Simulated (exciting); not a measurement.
Consider BeF2, space group P3_121.

```
F Be
1.0
     4.68800    0.00000    0.00000
    -2.34400    4.05993    0.00000
     0.00000    0.00000    5.18500
F Be
6 3
Direct
  0.58100 0.85000 0.12033
  0.15000 0.73100 0.45367
  0.26900 0.41900 0.78700
  0.85000 0.58100 0.87967
  0.73100 0.15000 0.54633
  0.41900 0.26900 0.21300
  0.53000 0.53000 0.00000
  0.00000 0.47000 0.66667
  0.47000 0.00000 0.33333
```

Absorber: atom 7, with 4 F at 1.53 Å (tetrahedral, site symmetry 2). Method: exciting, all-electron LAPW+lo, LDA, exchange and screened direct term (singlet BSE), 3×3×3 shifted k points, 34 conduction bands, |G+q| up to 3 bohr⁻¹, full RPA screening with nempty = 64, Lorentzian half width 0.45 eV.

**Question.** Predict the Be K near-edge structure at this level.

Bound core exciton? Yes on this mesh: the first bright state (over 5 % of the brightest) lies at -1.38 eV from the Kohn–Sham onset and at -1.76 eV from the lowest bare transition of its own mesh; weaker or dark states reach down to -2.22 eV. Maxima (height): -1.2 eV (1.00).

Energy from the Kohn–Sham onset, core level to the lowest empty state found on the meshes used; Im ε in relative units:

```tsv
E (eV)	Im ε
-5.0	0.02
-4.5	0.03
-4.0	0.03
-3.5	0.05
-3.0	0.07
-2.5	0.13
-2.0	0.29
-1.5	0.79
-1.0	0.88
-0.5	0.55
0.0	0.39
0.5	0.31
1.0	0.24
1.5	0.17
2.0	0.14
2.5	0.13
3.0	0.11
3.5	0.11
4.0	0.11
4.5	0.10
5.0	0.09
5.5	0.08
6.0	0.08
6.5	0.08
7.0	0.09
7.5	0.10
8.0	0.11
8.5	0.09
9.0	0.07
9.5	0.06
10.0	0.04
10.5	0.04
11.0	0.04
11.5	0.06
12.0	0.06
12.5	0.06
13.0	0.05
13.5	0.04
14.0	0.04
14.5	0.04
15.0	0.04
15.5	0.03
16.0	0.03
16.5	0.03
17.0	0.03
17.5	0.03
18.0	0.03
```

Binding energies aren't converged on 27 k points, and fine structure above the first lines is partly noise of the mesh. Exchange and the short-range direct term aren't converged in the kernel cutoff. The zero comes from the unshifted 4×4×3 ground-state mesh; it is exact only where the band minimum lies on that mesh. The structure is a published determination, not relaxed.

Wall times of the underlying runs (exciting, LDA, LAPW, BeF2, 9 atoms), all on 4 MPI ranks of Intel Xeon at 2.50GHz (Skylake/Cascade Lake), shared host:

| run | k-mesh | empty bands | wall time |
| --- | --- | --- | --- |
| SCF | 4×4×3 | – | 3.5 min |
| core-level BSE | 3×3×3 | 34 | 24 min |

Each time is that of one step. Some steps read the files of earlier runs, which need not all be listed here.

[Banner, clock and machine lines of the logs are left out without a mark of their own.]

[Logs are printed without paths, hosts, clocks, repeated set-up lines and the standing remarks that a program may print on its own settings, such as how far it seeks lower states.]

[Hosts, paths, dates, database ids (printed as entryN), source tags and the programs' standing remarks are cut or masked in the printed files.]
